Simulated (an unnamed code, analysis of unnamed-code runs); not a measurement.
# Li9S3N (Pm-3m), nudged elastic band: H transfer from N to S (q = +1), part 2 of 2

Aim: the barrier of one jump in Li9S3N (Pm-3m) at charge +1: H transfer from N to S. The model is a cell of 104 host atoms with 1 H put in; H is the atom that moves.

unnamed code; plane-wave PAW DFT, PBEsol; nudged elastic band between two relaxed defect structures at fixed charge in a uniform background.

So far: Set-up; Relaxation of the start point, charge +1; Relaxation of the end point, charge +1.

## Step 4: Nudged elastic band, charge +1

5 movable images are laid between the ends on a pair-potential path, which keeps atoms from colliding in the first guess. Each image feels the true force across the path and a spring force along it. The highest image is set to climb to the top of the path.

This step: plane-wave PAW DFT, PBEsol; nudged elastic band between two relaxed defect structures at fixed charge in a uniform background.

Input file qp1.neb/input.yaml:

```yaml
crystal:
  lattice:
    - [10.90945599, 0.0, 0.0]
    - [0.0, 10.90945599, 0.0]
    - [0.0, 0.0, 10.90945599]
  atoms:
    - { symbol: Li, position: [0.39091464, 0.10821419, 0.39108142] }
    - { symbol: Li, position: [0.10746006, 0.10829729, 0.10882848] }
    - { symbol: Li, position: [0.38599794, 0.38692097, 0.38961241] }
    - { symbol: Li, position: [0.10762107, 0.39150359, 0.10844214] }
    - { symbol: Li, position: [0.39061483, 0.10848008, 0.10841415] }
    - { symbol: Li, position: [0.39092225, 0.39171223, 0.10806568] }
    - { symbol: Li, position: [0.24685088, 0.24770909, 0.24754766] }
    - { symbol: Li, position: [0.10735378, 0.39172879, 0.39111425] }
    - { symbol: Li, position: [0.10714786, 0.10804537, 0.39046747] }
    - { symbol: S, position: [0.24928932, 0.25014705, -0.00044406] }
    - { symbol: S, position: [-0.00069687, 0.25037583, 0.24959547] }
    - { symbol: S, position: [0.24951302, 0.00017313, 0.24959326] }
    - { symbol: "N", position: [-0.00066833, 0.00019989, 0.00087292] }
    - { symbol: Li, position: [0.39102293, 0.10848611, 0.89206775] }
    - { symbol: Li, position: [0.10723078, 0.10805691, 0.6078307] }
    - { symbol: Li, position: [0.39067763, 0.3916101, 0.8913399] }
    - { symbol: Li, position: [0.10694744, 0.39118536, 0.6083042] }
    - { symbol: Li, position: [0.3902826, 0.10779499, 0.60827238] }
    - { symbol: Li, position: [0.37741352, 0.37820621, 0.61256017] }
    - { symbol: Li, position: [0.24296694, 0.24382121, 0.75644413] }
    - { symbol: Li, position: [0.10763539, 0.39184345, 0.8920955] }
    - { symbol: Li, position: [0.10680956, 0.10771657, 0.89310675] }
    - { symbol: S, position: [0.24791257, 0.24877015, 0.49858348] }
    - { symbol: S, position: [-0.00066354, 0.24969228, 0.75050959] }
    - { symbol: S, position: [0.24883121, 0.00018889, 0.75051241] }
    - { symbol: "N", position: [-0.00067891, 0.00018528, 0.49944735] }
    - { symbol: Li, position: [0.38617078, 0.61357887, 0.38972017] }
    - { symbol: Li, position: [0.10773186, 0.60872181, 0.10849163] }
    - { symbol: Li, position: [0.39080472, 0.89228817, 0.39100819] }
    - { symbol: Li, position: [0.10736013, 0.8919174, 0.10877026] }
    - { symbol: Li, position: [0.390678, 0.60863872, 0.10783871] }
    - { symbol: Li, position: [0.39088993, 0.89186305, 0.10866698] }
    - { symbol: Li, position: [0.24688328, 0.75259335, 0.24757206] }
    - { symbol: Li, position: [0.10740223, 0.8923409, 0.39069147] }
    - { symbol: Li, position: [0.10712635, 0.60864267, 0.39088545] }
    - { symbol: S, position: [0.24931414, 0.750205, -0.00048186] }
    - { symbol: S, position: [-0.00068098, 0.74999836, 0.24960319] }
    - { symbol: S, position: [0.25085701, 0.5002068, 0.25141236] }
    - { symbol: "N", position: [-0.00066553, 0.50018997, 4.397e-05] }
    - { symbol: Li, position: [0.39081191, 0.60888928, 0.89140488] }
    - { symbol: Li, position: [0.10706868, 0.60901704, 0.60841778] }
    - { symbol: Li, position: [0.39093091, 0.89207381, 0.89200797] }
[... 6 lines left out ...]
    - { symbol: S, position: [0.24795184, 0.75157523, 0.49864873] }
    - { symbol: S, position: [-0.00065234, 0.75070552, 0.75053114] }
    - { symbol: S, position: [0.25024612, 0.500123, 0.74815664] }
    - { symbol: "N", position: [-0.00067314, 0.50019459, 0.49993396] }
[... 9 lines left out ...]
    - { symbol: S, position: [0.74934036, 0.2501822, -0.00048641] }
    - { symbol: S, position: [0.49935257, 0.2517166, 0.25141463] }
    - { symbol: S, position: [0.74913569, 0.00018778, 0.24960703] }
    - { symbol: "N", position: [0.49933049, 0.00019743, 4.465e-05] }
[... 9 lines left out ...]
    - { symbol: S, position: [0.75071047, 0.24881439, 0.49867156] }
    - { symbol: S, position: [0.49925273, 0.25110374, 0.74815247] }
    - { symbol: S, position: [0.74984372, 0.00020674, 0.75052831] }
    - { symbol: "N", position: [0.49933377, 0.00018326, 0.49993406] }
[... 9 lines left out ...]
    - { symbol: S, position: [0.74936755, 0.75022493, -0.00051791] }
    - { symbol: S, position: [0.49937776, 0.74865075, 0.2514074] }
    - { symbol: S, position: [0.74779093, 0.50023528, 0.25140706] }
    - { symbol: "N", position: [0.49932151, 0.50018678, -0.00056344] }
[... 9 lines left out ...]
    - { symbol: S, position: [0.75071465, 0.75157648, 0.49870559] }
    - { symbol: S, position: [0.49929137, 0.74924229, 0.74817007] }
    - { symbol: S, position: [0.74838182, 0.50016037, 0.74816438] }
    - { symbol: "N", position: [0.49928939, 0.50014714, 0.49957439] }
    - { symbol: H, position: [0.49951549, 0.50043605, 0.5952027] }
total_charge: 1
basis:
  ecutwfc: 420
  xc_grid: 2
hamiltonian:
  xc: pbesol
kpoints:
  mp_grid: { grid: [1, 1, 1], shift: [0.25, 0.25, 0.25] }
scf:
  occupations: { method: fixed }
  max_iter: 120
output:
  forces: true
neb:
  images: 5
  f_tol: 0.04
  climbing: true
  initial_path: idpp
  max_iterations: 45
  order_check: false
  final_atoms:
[... 9 lines left out ...]
    - { symbol: S, position: [0.249592, 0.24971634, 0.0016152] }
    - { symbol: S, position: [-0.00112771, 0.24986943, 0.24947481] }
    - { symbol: S, position: [0.24954809, 0.00015291, 0.24951397] }
    - { symbol: "N", position: [-0.00068622, 0.00021947, -0.00077604] }
[... 9 lines left out ...]
    - { symbol: S, position: [0.24952325, 0.24963481, 0.49738673] }
    - { symbol: S, position: [0.00326018, 0.25252201, 0.74951239] }
    - { symbol: S, position: [0.24959478, 0.00017013, 0.74952456] }
    - { symbol: "N", position: [-0.00071454, 0.00020832, 0.49979344] }
[... 12 lines left out ...]
    - { symbol: "N", position: [0.00064728, 0.50017882, 0.00015327] }
[... 12 lines left out ...]
    - { symbol: "N", position: [0.00064521, 0.50012992, 0.49886055] }
[... 12 lines left out ...]
    - { symbol: "N", position: [0.49979279, 0.00015402, -0.000943] }
[... 10 lines left out ...]
    - { symbol: S, position: [0.49581411, 0.25318983, 0.74951403] }
    - { symbol: S, position: [0.74950712, 0.00020516, 0.74951423] }
    - { symbol: "N", position: [0.49979354, 0.00012067, 0.49996815] }
[... 9 lines left out ...]
    - { symbol: S, position: [0.74962437, 0.74979141, -0.00207284] }
    - { symbol: S, position: [0.50032331, 0.75048339, 0.2495301] }
    - { symbol: S, position: [0.74959618, 0.50025234, 0.24950896] }
    - { symbol: "N", position: [0.49889804, 0.50031045, 0.00045302] }
[... 1 line left out ...]
    - { symbol: Li, position: [0.61025599, 0.60776328, 0.60855969] }
    - { symbol: Li, position: [0.89112151, 0.89178137, 0.89096953] }
    - { symbol: Li, position: [0.60805497, 0.89146439, 0.607979] }
    - { symbol: Li, position: [0.89037491, 0.60809651, 0.60824199] }
    - { symbol: Li, position: [0.89119709, 0.8918742, 0.60819089] }
    - { symbol: Li, position: [0.75072768, 0.75080553, 0.74948155] }
    - { symbol: Li, position: [0.60830133, 0.89176351, 0.89102141] }
    - { symbol: Li, position: [0.61034792, 0.6076681, 0.8901423] }
    - { symbol: S, position: [0.74963641, 0.7497812, 0.50106669] }
    - { symbol: S, position: [0.49586391, 0.74691109, 0.74953115] }
    - { symbol: S, position: [0.74994616, 0.50010434, 0.74947686] }
    - { symbol: "N", position: [0.49881946, 0.50021694, 0.49845152] }
    - { symbol: H, position: [0.37420065, 0.50330288, 0.75189338] }
```

The run is started by

```console
$ dft run input.yaml --threads 32 --pin off --max-ram 84787MiB --backend cuda --events-out ev --progress --plain --runs-dir out --max-vram 78GiB
```

The job ended after 24 s (1 × NVIDIA GB200 with 32 threads of Arm Neoverse V2, shared host; peak memory 2.1 GiB).

Images along the path:

```
image  path (Å)  energy (eV)    H105: x, y, z (Å)
    0     0.000       0.0000  5.449, 5.459, 6.493
    1     0.580       0.1300  5.002, 5.458, 6.380
    2     1.160       0.4150  4.569, 5.457, 6.317
    3     1.740       1.6490  4.232, 5.456, 6.667
    4     2.320       2.1980  3.879, 5.456, 7.019
    5     3.009       2.1520  4.027, 5.464, 7.600
    6     3.698       2.0780  4.082, 5.491, 8.203
```

Numbers from this step:

* free energy: -39010.8225 eV
* barrier forward: 2.199 eV
* barrier backward: 0.1200 eV
* end less start: 2.079 eV
* hop length: 2.189 Å

Track of the atom that was set to move:

```
image  x (Å)  y (Å)  z (Å)  nearest neighbour  distance (Å)
    0  5.449  5.459  6.493                  N         1.043
    1  5.002  5.458   6.38                  N         1.038
    2  4.569  5.457  6.317                  N         1.057
    3  4.232  5.456  6.667                  N         1.383
    4  3.879  5.456  7.019                  S          1.45
    5  4.027  5.464    7.6                  S         1.394
    6  4.082  5.491  8.203                  S         1.389
```

The band met its tolerance of 0.04 eV/Å after 14 iterations, with image 4 on top (the start counts as 0). H105, which moves farthest between the ends, has 1 N at 1.04 Å nearest at the start and 1 S at 1.45 Å at the top.

## Step 5: Single point at the start point, PBEsol, denser k-mesh

Three single points on a mesh of more k-points (start, top, end) test the sampling. The start is shown; top and end are run alike.

This step: plane-wave PAW DFT, PBEsol; single point of a defect supercell on a structure of the PBEsol path.

Input file qp1.start.mesh/input.yaml:

```yaml
crystal:
  lattice:
    - [10.90945599, 0.0, 0.0]
    - [0.0, 10.90945599, 0.0]
    - [0.0, 0.0, 10.90945599]
  atoms:
    - { symbol: Li, position: [0.39091464, 0.10821419, 0.39108142] }
    - { symbol: Li, position: [0.10746006, 0.10829729, 0.10882848] }
    - { symbol: Li, position: [0.38599794, 0.38692097, 0.38961241] }
    - { symbol: Li, position: [0.10762107, 0.39150359, 0.10844214] }
    - { symbol: Li, position: [0.39061483, 0.10848008, 0.10841415] }
    - { symbol: Li, position: [0.39092225, 0.39171223, 0.10806568] }
    - { symbol: Li, position: [0.24685088, 0.24770909, 0.24754766] }
    - { symbol: Li, position: [0.10735378, 0.39172879, 0.39111425] }
    - { symbol: Li, position: [0.10714786, 0.10804537, 0.39046747] }
    - { symbol: S, position: [0.24928932, 0.25014705, -0.00044406] }
    - { symbol: S, position: [-0.00069687, 0.25037583, 0.24959547] }
    - { symbol: S, position: [0.24951302, 0.00017313, 0.24959326] }
    - { symbol: "N", position: [-0.00066833, 0.00019989, 0.00087292] }
    - { symbol: Li, position: [0.39102293, 0.10848611, 0.89206775] }
    - { symbol: Li, position: [0.10723078, 0.10805691, 0.6078307] }
    - { symbol: Li, position: [0.39067763, 0.3916101, 0.8913399] }
    - { symbol: Li, position: [0.10694744, 0.39118536, 0.6083042] }
    - { symbol: Li, position: [0.3902826, 0.10779499, 0.60827238] }
    - { symbol: Li, position: [0.37741352, 0.37820621, 0.61256017] }
    - { symbol: Li, position: [0.24296694, 0.24382121, 0.75644413] }
    - { symbol: Li, position: [0.10763539, 0.39184345, 0.8920955] }
    - { symbol: Li, position: [0.10680956, 0.10771657, 0.89310675] }
    - { symbol: S, position: [0.24791257, 0.24877015, 0.49858348] }
    - { symbol: S, position: [-0.00066354, 0.24969228, 0.75050959] }
    - { symbol: S, position: [0.24883121, 0.00018889, 0.75051241] }
    - { symbol: "N", position: [-0.00067891, 0.00018528, 0.49944735] }
    - { symbol: Li, position: [0.38617078, 0.61357887, 0.38972017] }
    - { symbol: Li, position: [0.10773186, 0.60872181, 0.10849163] }
    - { symbol: Li, position: [0.39080472, 0.89228817, 0.39100819] }
    - { symbol: Li, position: [0.10736013, 0.8919174, 0.10877026] }
    - { symbol: Li, position: [0.390678, 0.60863872, 0.10783871] }
    - { symbol: Li, position: [0.39088993, 0.89186305, 0.10866698] }
    - { symbol: Li, position: [0.24688328, 0.75259335, 0.24757206] }
    - { symbol: Li, position: [0.10740223, 0.8923409, 0.39069147] }
    - { symbol: Li, position: [0.10712635, 0.60864267, 0.39088545] }
    - { symbol: S, position: [0.24931414, 0.750205, -0.00048186] }
    - { symbol: S, position: [-0.00068098, 0.74999836, 0.24960319] }
    - { symbol: S, position: [0.25085701, 0.5002068, 0.25141236] }
    - { symbol: "N", position: [-0.00066553, 0.50018997, 4.397e-05] }
    - { symbol: Li, position: [0.39081191, 0.60888928, 0.89140488] }
    - { symbol: Li, position: [0.10706868, 0.60901704, 0.60841778] }
    - { symbol: Li, position: [0.39093091, 0.89207381, 0.89200797] }
    - { symbol: Li, position: [0.10713254, 0.89214866, 0.6077614] }
    - { symbol: Li, position: [0.37709774, 0.62204017, 0.61240428] }
    - { symbol: Li, position: [0.39058118, 0.89253291, 0.60852645] }
    - { symbol: Li, position: [0.24302311, 0.75662762, 0.75649012] }
    - { symbol: Li, position: [0.10709431, 0.89268378, 0.89338361] }
    - { symbol: Li, position: [0.10740542, 0.60850993, 0.89181752] }
    - { symbol: S, position: [0.24795184, 0.75157523, 0.49864873] }
    - { symbol: S, position: [-0.00065234, 0.75070552, 0.75053114] }
    - { symbol: S, position: [0.25024612, 0.500123, 0.74815664] }
    - { symbol: "N", position: [-0.00067314, 0.50019459, 0.49993396] }
    - { symbol: Li, position: [0.89147739, 0.10826515, 0.39068554] }
    - { symbol: Li, position: [0.60791984, 0.10854323, 0.10847278] }
    - { symbol: Li, position: [0.89139327, 0.3917204, 0.39099765] }
    - { symbol: Li, position: [0.60774864, 0.39156694, 0.10787641] }
    - { symbol: Li, position: [0.89103851, 0.10824144, 0.10873743] }
    - { symbol: Li, position: [0.89104719, 0.39169006, 0.10865033] }
    - { symbol: Li, position: [0.75172988, 0.24774284, 0.24755116] }
    - { symbol: Li, position: [0.61275258, 0.38700334, 0.38973287] }
    - { symbol: Li, position: [0.60772366, 0.10802223, 0.39088036] }
    - { symbol: S, position: [0.74934036, 0.2501822, -0.00048641] }
    - { symbol: S, position: [0.49935257, 0.2517166, 0.25141463] }
    - { symbol: S, position: [0.74913569, 0.00018778, 0.24960703] }
    - { symbol: "N", position: [0.49933049, 0.00019743, 4.465e-05] }
    - { symbol: Li, position: [0.89182236, 0.1079571, 0.89335628] }
    - { symbol: Li, position: [0.60820681, 0.1078904, 0.60841205] }
    - { symbol: Li, position: [0.89117678, 0.39183514, 0.89198747] }
    - { symbol: Li, position: [0.62113516, 0.37800898, 0.61239885] }
    - { symbol: Li, position: [0.89128449, 0.10800635, 0.60774788] }
    - { symbol: Li, position: [0.89171077, 0.39139354, 0.60852719] }
    - { symbol: Li, position: [0.75574114, 0.24390821, 0.75644855] }
    - { symbol: Li, position: [0.60805063, 0.39165395, 0.89143689] }
    - { symbol: Li, position: [0.60760226, 0.10830554, 0.89180464] }
    - { symbol: S, position: [0.75071047, 0.24881439, 0.49867156] }
    - { symbol: S, position: [0.49925273, 0.25110374, 0.74815247] }
    - { symbol: S, position: [0.74984372, 0.00020674, 0.75052831] }
    - { symbol: "N", position: [0.49933377, 0.00018326, 0.49993406] }
    - { symbol: Li, position: [0.89151139, 0.6088245, 0.39111004] }
    - { symbol: Li, position: [0.60788537, 0.60867395, 0.10794342] }
    - { symbol: Li, position: [0.89137873, 0.89227254, 0.39063176] }
    - { symbol: Li, position: [0.60781438, 0.89167108, 0.1084338] }
    - { symbol: Li, position: [0.89081343, 0.6087124, 0.10840225] }
    - { symbol: Li, position: [0.89129111, 0.89213284, 0.10899092] }
    - { symbol: Li, position: [0.75173885, 0.75259115, 0.24760933] }
    - { symbol: Li, position: [0.60800974, 0.89237731, 0.39113884] }
    - { symbol: Li, position: [0.61247412, 0.61340255, 0.38961408] }
    - { symbol: S, position: [0.74936755, 0.75022493, -0.00051791] }
    - { symbol: S, position: [0.49937776, 0.74865075, 0.2514074] }
    - { symbol: S, position: [0.74779093, 0.50023528, 0.25140706] }
    - { symbol: "N", position: [0.49932151, 0.50018678, -0.00056344] }
    - { symbol: Li, position: [0.89128259, 0.60870031, 0.89205745] }
    - { symbol: Li, position: [0.62153753, 0.62233106, 0.61270388] }
    - { symbol: Li, position: [0.89176231, 0.89266801, 0.89329082] }
    - { symbol: Li, position: [0.6081072, 0.89235699, 0.60834542] }
    - { symbol: Li, position: [0.89150507, 0.60901446, 0.60831292] }
    - { symbol: Li, position: [0.89155321, 0.89239108, 0.60799524] }
    - { symbol: Li, position: [0.7558486, 0.75670804, 0.75660514] }
    - { symbol: Li, position: [0.60787718, 0.89214129, 0.89208932] }
    - { symbol: Li, position: [0.60781473, 0.6087521, 0.89121941] }
    - { symbol: S, position: [0.75071465, 0.75157648, 0.49870559] }
    - { symbol: S, position: [0.49929137, 0.74924229, 0.74817007] }
    - { symbol: S, position: [0.74838182, 0.50016037, 0.74816438] }
    - { symbol: "N", position: [0.49928939, 0.50014714, 0.49957439] }
    - { symbol: H, position: [0.49951549, 0.50043605, 0.5952027] }
total_charge: 1
basis:
  ecutwfc: 420
  xc_grid: 2
hamiltonian:
  xc: pbesol
kpoints:
  mp_grid: { grid: [2, 2, 2], shift: [0.5, 0.5, 0.5] }
scf:
  occupations: { method: fixed }
  max_iter: 120
output:
  forces: true
  eigenvalues: true
checkpoint:
  write: "../qp1.start.mesh.run"
  compress: false
  write_wavefunctions: false
  write_every: 100000
```

Run time: 1.8 s. Hardware: 1 × NVIDIA GB200 with 32 threads; peak memory 1.2 GiB.

Numbers from this step:

| Quantity | Value |
| --- | --- |
| free energy | -39013.0206 eV |

## Step 6: Barrier from single points, PBEsol, denser k-mesh

Analysis of the runs above: barrier from PBEsol single points on the PBEsol path.

It gives:

| Quantity | Value |
| --- | --- |
| barrier forward | 2.188 eV |
| barrier backward | 0.1085 eV |
| end less start | 2.080 eV |

This gives 2.188 eV against the band's 2.199 eV (backward 0.109 against 0.120 eV). This mesh holds only the band's own point and its sign variants, so it tests the average over those and no finer sampling.

## Step 7: Single point at the start point, LDA

Three single points with LDA show how much the barrier depends on that choice; lattice and path are kept. The start is shown; top and end are run alike.

This step: plane-wave PAW DFT, LDA; single point of a defect supercell on a structure of the PBEsol path.

qp1.start.lda/input.yaml, as its differences from qp1.start.mesh/input.yaml of step 5:

```diff
@@ -116,5 +116,5 @@
 hamiltonian:
-  xc: pbesol
+  xc: lda
 kpoints:
-  mp_grid: { grid: [2, 2, 2], shift: [0.5, 0.5, 0.5] }
+  mp_grid: { grid: [1, 1, 1], shift: [0.25, 0.25, 0.25] }
 scf:
@@ -126,3 +126,3 @@
 checkpoint:
-  write: "../qp1.start.mesh.run"
+  write: "../qp1.start.lda.run"
   compress: false
```

Run time: 1.3 s. Hardware: 1 × NVIDIA GB200 with 32 threads; peak memory 1.3 GiB.

Read from the output:

- free energy: -38516.4072 eV

## Step 8: Barrier from single points, LDA

Analysis of the runs above: barrier from LDA single points on the PBEsol path.

It gives:

```
barrier forward  : 2.164 eV
barrier backward : 0.1108 eV
end less start   : 2.053 eV
```

This gives 2.164 eV against the band's 2.199 eV.

## Step 9: Outcome

```json
{
  "barrier forward": "2.20 eV",
  "barrier backward": "0.12 eV",
  "end less start": "2.08 eV",
  "hop length": "2.19 Å",
  "band iterations, as the log counts them": "14",
  "barrier from single points, PBEsol, denser k-mesh": "2.19 eV",
  "barrier from single points, LDA": "2.16 eV"
}
```

**Reading.** The top of the band lies 2.20 eV above the start and 0.12 eV above the end. The ends differ by 2.08 eV, so they aren't like places or like states; the smaller barrier is only the way out of the higher one. For hydrogen, zero-point energy and tunnelling change the rate much, so no rate follows from this barrier alone. Across functionals on this path (PBEsol 2.199 and LDA 2.164 eV) the forward values spread by 0.035 eV. The order of the top as a saddle was not checked for all atoms, so a bent path could be lower. No image-charge correction is applied; it largely cancels along a path if the charge stays localised alike. Keep in mind: one k-point off the zone centre stands for the whole zone.

[Logs are printed without paths, hosts, clocks, repeated set-up lines and the standing remarks that a program may print on its own settings, such as how far it seeks lower states.]

[Hosts, paths, dates, database ids (printed as entryN), source tags and the programs' standing remarks are cut or masked in the printed files.]
